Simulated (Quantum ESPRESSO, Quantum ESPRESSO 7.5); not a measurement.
# Work function and surface energy of Au(110) against thickness

Wanted: a thickness series of Au(110), driven from Python.

Main program and level: Quantum ESPRESSO 7.5; plane-wave DFT, PBE, GBRV ultrasoft pseudopotentials.

The experiments to compare with:

“Anisotropic work function of elemental crystals” (2019, arxiv:1902.07811) quotes from earlier work for Au (clean (110) face, which reconstructs): work function (clean (110) face, which reconstructs) 5.16 eV.

## (1) The starting structure

The cell holds 8 atoms: 8 Au. Cell: a = 4.080 Å, b = 2.885 Å, c = 25.097 Å, α = 90.0°, β = 90.0°, γ = 90.0°. It derives from Au. Vacuum lies along c.

Coordinates:

```cif
data_structure
_symmetry_space_group_name_H-M 'P 1'
_symmetry_Int_Tables_number 1
_cell_length_a 4.0800
_cell_length_b 2.8850
_cell_length_c 25.0975
_cell_angle_alpha 90.000
_cell_angle_beta 90.000
_cell_angle_gamma 90.000
_cell_volume 295.42
loop_
_atom_site_label
_atom_site_type_symbol
_atom_site_fract_x
_atom_site_fract_y
_atom_site_fract_z
_atom_site_occupancy
Au1 Au 0.50000 0.50000 0.29883 1
Au2 Au 0.00000 0.00000 0.35631 1
Au3 Au 0.50000 0.50000 0.41379 1
Au4 Au 0.00000 0.00000 0.47126 1
Au5 Au 0.50000 0.50000 0.52874 1
Au6 Au 0.00000 0.00000 0.58621 1
Au7 Au 0.50000 0.50000 0.64369 1
Au8 Au 0.00000 0.00000 0.70117 1
```

## (2) Running the series

ASE writes the inputs, starts pw.x and reads the results. Under ESM bc1 the zero of energy of a symmetric slab is the vacuum, so the work function is minus the Fermi level.

run.py

```python
import json
import numpy as np
from ase.build import fcc110
from ase.calculators.espresso import Espresso, EspressoProfile

profile = EspressoProfile(command='mpirun -n 4 pw.x -nk 4', pseudo_dir='../pseudo')
pseudopotentials = {'Au': 'au_pbe_v1.uspp.F.UPF'}
system = {'ecutwfc': 40, 'ecutrho': 200, 'occupations': 'smearing', 'smearing': 'mv', 'degauss': 0.02}


def calculator(name, kpts, **extra):
    data = dict(control=dict(tprnfor=True, verbosity='high', disk_io='none'),
                system=system | extra,
                electrons=dict(conv_thr=1e-07, mixing_beta=0.4, mixing_mode='local-TF',
                               electron_maxstep=100))
    return Espresso(profile=profile, directory=name, pseudopotentials=pseudopotentials, kpts=kpts, input_data=data)


def centre(atoms):
    z = atoms.positions[:, 2]
    atoms.positions[:, 2] -= (z.max() + z.min()) / 2  # ESM wants the slab about z = 0
    return atoms


rows = []
for n in [3, 4, 5, 6, 7, 8]:
    slab = centre(fcc110('Au', size=(1, 1, n), a=4.08, vacuum=7.5, periodic=True))
    slab.set_initial_magnetic_moments([0.0] * n)
    slab.calc = calculator(f'n{n}', (8, 10, 1), assume_isolated='esm', esm_bc='bc1')
    energy = slab.get_potential_energy()
    work = -slab.calc.get_fermi_level()
    force = slab.get_forces()[-1, 2]
    rows.append([n, energy, work, force])
    print(f'{n} layers: E = {energy:.5f} eV, work function {work:.3f} eV, force on the top atom {force:+.3f} eV/A')

n, energy = np.array(rows)[:, :2].T
slope, offset = np.polyfit(n[1:], energy[1:], 1)
area = np.linalg.norm(np.cross(*slab.cell[:2]))
gamma = offset / (2 * area) * 16.0218
print(f'bulk energy from the slope {slope:.5f} eV an atom; unrelaxed surface energy {gamma:.3f} J/m^2')
json.dump(dict(rows=rows, slope=slope, gamma=gamma), open('result.json', 'w'))
```

The run is started by

```sh
$ OMP_NUM_THREADS=1 python run.py
```

Output:

```text
3 layers: E = -4692.13440 eV, work function 5.178 eV, force on the top atom +0.081 eV/A
4 layers: E = -6256.53933 eV, work function 4.994 eV, force on the top atom +0.018 eV/A
5 layers: E = -7821.04633 eV, work function 5.007 eV, force on the top atom +0.069 eV/A
6 layers: E = -9385.47798 eV, work function 5.004 eV, force on the top atom +0.036 eV/A
7 layers: E = -10949.98356 eV, work function 4.973 eV, force on the top atom +0.016 eV/A
8 layers: E = -12514.42069 eV, work function 5.008 eV, force on the top atom +0.029 eV/A
bulk energy from the slope -1564.47000 eV an atom; unrelaxed surface energy 0.903 J/m^2
```

Elapsed: 13 min, on 4 MPI ranks of Arm Neoverse V2, shared host; peak memory 1.3 GiB; 53 min of CPU time.

The input that ASE wrote for the first run, and its log:

```
&CONTROL
   verbosity        = 'high'
   tprnfor          = .true.
   disk_io          = 'none'
   pseudo_dir       = '../pseudo'
/
&SYSTEM
   ecutwfc          = 40
   ecutrho          = 200
   occupations      = 'smearing'
   degauss          = 0.02
   smearing         = 'mv'
   assume_isolated  = 'esm'
   esm_bc           = 'bc1'
   ntyp             = 1
   nat              = 3
   ibrav            = 0
/
&ELECTRONS
   electron_maxstep = 100
   conv_thr         = 1e-07
   mixing_mode      = 'local-TF'
   mixing_beta      = 0.4
/
&IONS
/
&CELL
/
&FCP
/
&RISM
/
ATOMIC_SPECIES
Au 196.966569 au_pbe_v1.uspp.F.UPF

K_POINTS automatic
8 10 1  0 0 0

CELL_PARAMETERS angstrom
4.08000000000000 0.00000000000000 0.00000000000000
0.00000000000000 2.88499566724111 0.00000000000000
0.00000000000000 0.00000000000000 17.88499566724111

ATOMIC_POSITIONS angstrom
Au 0.0000000000 0.0000000000 -1.4424978336  
Au 2.0400000000 1.4424978336 0.0000000000  
Au 0.0000000000 0.0000000000 1.4424978336
```

```text
Program PWSCF v.7.5 starts
[citation notice left out]

     Parallel version (MPI & OpenMP), running on       4 processor cores
     Number of MPI processes:                 4
     Threads/MPI process:                     1

     MPI processes distributed on     1 nodes
[... 1 line left out ...]

Warning: card &CELL ignored
Warning: card &FCP ignored
Warning: card &RISM ignored

     Current dimensions of program PWSCF are:
     Max number of different atomic species (ntypx) = 10
     Max number of k-points (npk) =  40000
     Max angular momentum in pseudopotentials (lmaxx) =  4
     Message from routine setup:
     using ibrav=0 with symmetry is DISCOURAGED, use correct ibrav instead

     K-points division:     npool     =       4
     Subspace diagonalization in iterative solution of the eigenvalue problem:
     a serial algorithm will be used

     G-vector sticks info
     --------------------
     sticks:   dense  smooth     PW     G-vecs:    dense   smooth      PW
     Sum         675     523    165                67847    48367    8339

     Using Slab Decomposition

     bravais-lattice index     =            0
     lattice parameter (alat)  =       7.7101  a.u.
     unit-cell volume          =    1420.6620 (a.u.)^3
     number of atoms/cell      =            3
     number of atomic types    =            1
     number of electrons       =        33.00
     number of Kohn-Sham states=           21
     kinetic-energy cutoff     =      40.0000  Ry
     charge density cutoff     =     200.0000  Ry
     scf convergence threshold =      1.0E-07
     mixing beta               =       0.4000
     number of iterations used =            8  local-TF  mixing
     Exchange-correlation= SLA  PW   PBE  PBE
                           (   1   4   3   4   0   0   0)

     Effective Screening Medium Method
     =================================
     Boundary Conditions: Vacuum-Slab-Vacuum
     total charge in unit cell        =   0.0000
     grid points for fit at edges     =        4

[... 10 lines left out ...]
     PseudoPot. # 1 for Au read from file:
     ../pseudo/au_pbe_v1.uspp.F.UPF
     Pseudo is Ultrasoft + core correction, Zval = 11.0
     Generated by new atomic code, or converted to UPF format
     Using radial grid of  985 points,  7 beta functions with:
                l(1) =   0
                l(2) =   0
                l(3) =   1
                l(4) =   1
                l(5) =   2
                l(6) =   2
                l(7) =   3
     Q(r) pseudized with  6 coefficients,  rinner =    1.900   1.900   1.900
                                                       1.900   1.900   1.900
                                                       1.900

     atomic species   valence    mass     pseudopotential
     Au               11.00   196.96657     Au( 1.00)

      8 Sym. Ops., with inversion, found

[... 548 lines left out ...]
    -8.8076  -8.0528  -7.7416  -7.6699  -7.4487  -7.2488  -6.9571  -6.6979
    -6.5898  -3.8988  -1.3624  -0.9298  -0.8801

     occupation numbers
     1.0000   1.0000   1.0000   1.0000   1.0000   1.0000   1.0000   1.0000
     1.0000   1.0000   1.0000   1.0000   1.0000   1.0000   1.0000   1.0000
     1.0000   0.0000   0.0000   0.0000   0.0000

[... 232 lines left out ...]

     the Fermi energy is    -5.1782 ev

!    total energy              =    -344.86554787 Ry
     estimated scf accuracy    <       0.00000007 Ry
     smearing contrib. (-TS)   =       0.00093268 Ry
     internal energy E=F+TS    =    -344.86648054 Ry

     The total energy is F=E-TS. E is the sum of the following terms:
     one-electron contribution =     903.47392283 Ry
     hartree contribution      =    -434.69442543 Ry
     xc contribution           =    -186.54102759 Ry
     ewald contribution        =    -627.10495035 Ry

     convergence has been achieved in  23 iterations

     negative rho (up, down):  9.459E-05 0.000E+00

     Forces acting on atoms (cartesian axes, Ry/au):

     atom    1 type  1   force =     0.00000000    0.00000000   -0.00315268
     atom    2 type  1   force =     0.00000000    0.00000000    0.00000000
     atom    3 type  1   force =     0.00000000    0.00000000    0.00315268
     The non-local contrib.  to forces
     atom    1 type  1   force =     0.00000000    0.00000000    0.00974572
     atom    2 type  1   force =     0.00000000    0.00000000    0.00000000
     atom    3 type  1   force =     0.00000000    0.00000000   -0.00974572
     The ionic contribution  to forces
     atom    1 type  1   force =     0.00000000   -0.00000000  -65.75128694
     atom    2 type  1   force =    -0.00000000    0.00000000    0.00000000
     atom    3 type  1   force =     0.00000000   -0.00000000   65.75128694
     The local contribution  to forces
     atom    1 type  1   force =    -0.00000000    0.00000000   65.70959288
     atom    2 type  1   force =    -0.00000000    0.00000000    0.00000137
     atom    3 type  1   force =    -0.00000000    0.00000000  -65.70959015
     The core correction contribution to forces
     atom    1 type  1   force =     0.00000000   -0.00000000    0.03012487
     atom    2 type  1   force =    -0.00000000    0.00000000   -0.00000000
     atom    3 type  1   force =     0.00000000   -0.00000000   -0.03012487
     The Hubbard contrib.    to forces
     atom    1 type  1   force =     0.00000000    0.00000000    0.00000000
     atom    2 type  1   force =     0.00000000    0.00000000    0.00000000
     atom    3 type  1   force =     0.00000000    0.00000000    0.00000000
     The SCF correction term to forces
     atom    1 type  1   force =    -0.00000000    0.00000000   -0.00132783
     atom    2 type  1   force =     0.00000000    0.00000000    0.00000000
     atom    3 type  1   force =     0.00000000   -0.00000000    0.00132784

     Total force =     0.004459     Total SCF correction =     0.001878
     SCF correction compared to forces is large: reduce conv_thr to get better values
     Message from routine punch:
     Nothing written, as per user request (disk_io='none')

[... 1 line left out ...]

[... 1 line left out ...]

[... 1 line left out ...]

[... 3 lines left out ...]

[... 1 line left out ...]

[... 2 lines left out ...]

[... 1 line left out ...]

[... 1 line left out ...]

=------------------------------------------------------------------------------=
   JOB DONE.
=------------------------------------------------------------------------------=
```

Read from the output:

* surface energy: 0.9027 J/m²
* work function of the thickest slab: 5.008 eV

The work function by layers:

| layers | work function (eV) |
| --- | --- |
| 3.00 | 5.18 |
| 4.00 | 4.99 |
| 5.00 | 5.01 |
| 6.00 | 5.00 |
| 7.00 | 4.97 |
| 8.00 | 5.01 |

Force on the top atom along the normal against layers:

| layers | force on the top atom along the normal (eV/Å) |
| --- | --- |
| 3.00 | 0.0811 |
| 4.00 | 0.0177 |
| 5.00 | 0.0694 |
| 6.00 | 0.0359 |
| 7.00 | 0.0159 |
| 8.00 | 0.0290 |

Table of energy less the bulk line's slope by layers:

| layers | energy less the bulk line's slope (meV) |
| --- | --- |
| 3.00 | 1276 |
| 4.00 | 1341 |
| 5.00 | 1304 |
| 6.00 | 1342 |
| 7.00 | 1306 |
| 8.00 | 1339 |

## (3) Running the series: LDA, GBRV ultrasoft

Level of this step: plane-wave DFT, LDA, GBRV ultrasoft pseudopotentials (Quantum ESPRESSO 7.5).

run.py, as its differences from the input of step 2:

```diff
@@ -6,3 +6,3 @@
 profile = EspressoProfile(command='mpirun -n 4 pw.x -nk 4', pseudo_dir='../pseudo')
-pseudopotentials = {'Au': 'au_pbe_v1.uspp.F.UPF'}
+pseudopotentials = {'Au': 'au_lda_v1.uspp.F.UPF'}
 system = {'ecutwfc': 40, 'ecutrho': 200, 'occupations': 'smearing', 'smearing': 'mv', 'degauss': 0.02}
```

The run is started by

```sh
$ OMP_NUM_THREADS=1 python run.py
```

Output:

```text
3 layers: E = -4688.30908 eV, work function 5.581 eV, force on the top atom -0.735 eV/A
4 layers: E = -6251.76904 eV, work function 5.391 eV, force on the top atom -0.783 eV/A
5 layers: E = -7815.32687 eV, work function 5.409 eV, force on the top atom -0.732 eV/A
6 layers: E = -9378.81097 eV, work function 5.401 eV, force on the top atom -0.769 eV/A
7 layers: E = -10942.36708 eV, work function 5.376 eV, force on the top atom -0.786 eV/A
8 layers: E = -12505.85538 eV, work function 5.403 eV, force on the top atom -0.792 eV/A
bulk energy from the slope -1563.52129 eV an atom; unrelaxed surface energy 1.567 J/m^2
```

Elapsed: 14 min, on 4 MPI ranks; peak memory 1.3 GiB.

Read from the output:

| Item | Value |
| --- | --- |
| surface energy | 1.567 J/m² |
| work function of the thickest slab | 5.403 eV |

Work function against layers:

| layers | work function (eV) |
| --- | --- |
| 3.00 | 5.58 |
| 4.00 | 5.39 |
| 5.00 | 5.41 |
| 6.00 | 5.40 |
| 7.00 | 5.38 |
| 8.00 | 5.40 |

Force on the top atom along the normal against layers:

| layers | force on the top atom along the normal (eV/Å) |
| --- | --- |
| 3.00 | -0.735 |
| 4.00 | -0.783 |
| 5.00 | -0.732 |
| 6.00 | -0.769 |
| 7.00 | -0.786 |
| 8.00 | -0.792 |

Table of energy less the bulk line's slope by layers:

| layers | energy less the bulk line's slope (meV) |
| --- | --- |
| 3.00 | 2255 |
| 4.00 | 2316 |
| 5.00 | 2280 |
| 6.00 | 2317 |
| 7.00 | 2282 |
| 8.00 | 2315 |

## (4) A check by hand

γ = (E_N − N e_bulk)/(2A). The excess of the thickest slab is 1.339 eV and A = 11.771 Å²: 1.339/(2 × 11.771) × 16.02 = 0.91 J/m² (1 eV/Å² = 16.02 J/m²); the fit's intercept gives 0.90.

## (5) Summary of results

```
work function of the thickest slab, PBE, GBRV ultrasoft : 5.01 eV
unrelaxed surface energy, PBE, GBRV ultrasoft           : 0.90 J/m²
work function of the thickest slab, LDA, GBRV ultrasoft : 5.40 eV
unrelaxed surface energy, LDA, GBRV ultrasoft           : 1.57 J/m²
```

The thickest slab gives a work function of 5.01 eV and the series an unrelaxed surface energy of 0.90 J/m² (PBE, GBRV ultrasoft). The work function swings by 0.20 eV over 3 to 8 layers and by 0.03 eV over the last step; confined states crossing the Fermi level and the finite mesh both contribute. From 4 layers on it stays within 0.1 eV. The top atom feels almost no force. Experiment, extrapolated from the liquid and averaged over faces, gives a surface energy of 1.50 J/m² (arxiv:0801.1077, 2008); the value here lies under it, as is usual for gradient-corrected functionals. The slabs are cut from the bulk at the tabulated lattice constant and not relaxed; the surface energy comes from a straight line through the energies of all but the thinnest slab. Spin-orbit coupling is left out; depending on the atoms that carry the levels of interest, it can split and shift them by tenths of an eV to an eV or more.

Computed beside measured:

```
                                                 quantity  measured        PBE, GBRV        LDA, GBRV
work function (clean (110) face, which reconstructs) (eV)      5.16  5.01 (-0.15 eV)  5.40 (+0.24 eV)
```

Measured values from arxiv:1902.07811 (2019).

**Verdict.** The grades are ours: good and fair within 3 and 7 % for the work function. Other measurements of the same face can differ from the value quoted by 0.1 to 0.2 eV.

[Logs are printed without paths, hosts, clocks, repeated set-up lines and the standing remarks that a program may print on its own settings, such as how far it seeks lower states.]

[Hosts, paths, dates, database ids (printed as entryN), source tags and the programs' standing remarks are cut or masked in the printed files.]

[Maps of the electrostatic potential energy from the unnamed code leave out the sawtooth potential of an applied field or a dipole correction, so their vacuum need not be flat; planar profiles and work functions include it.]
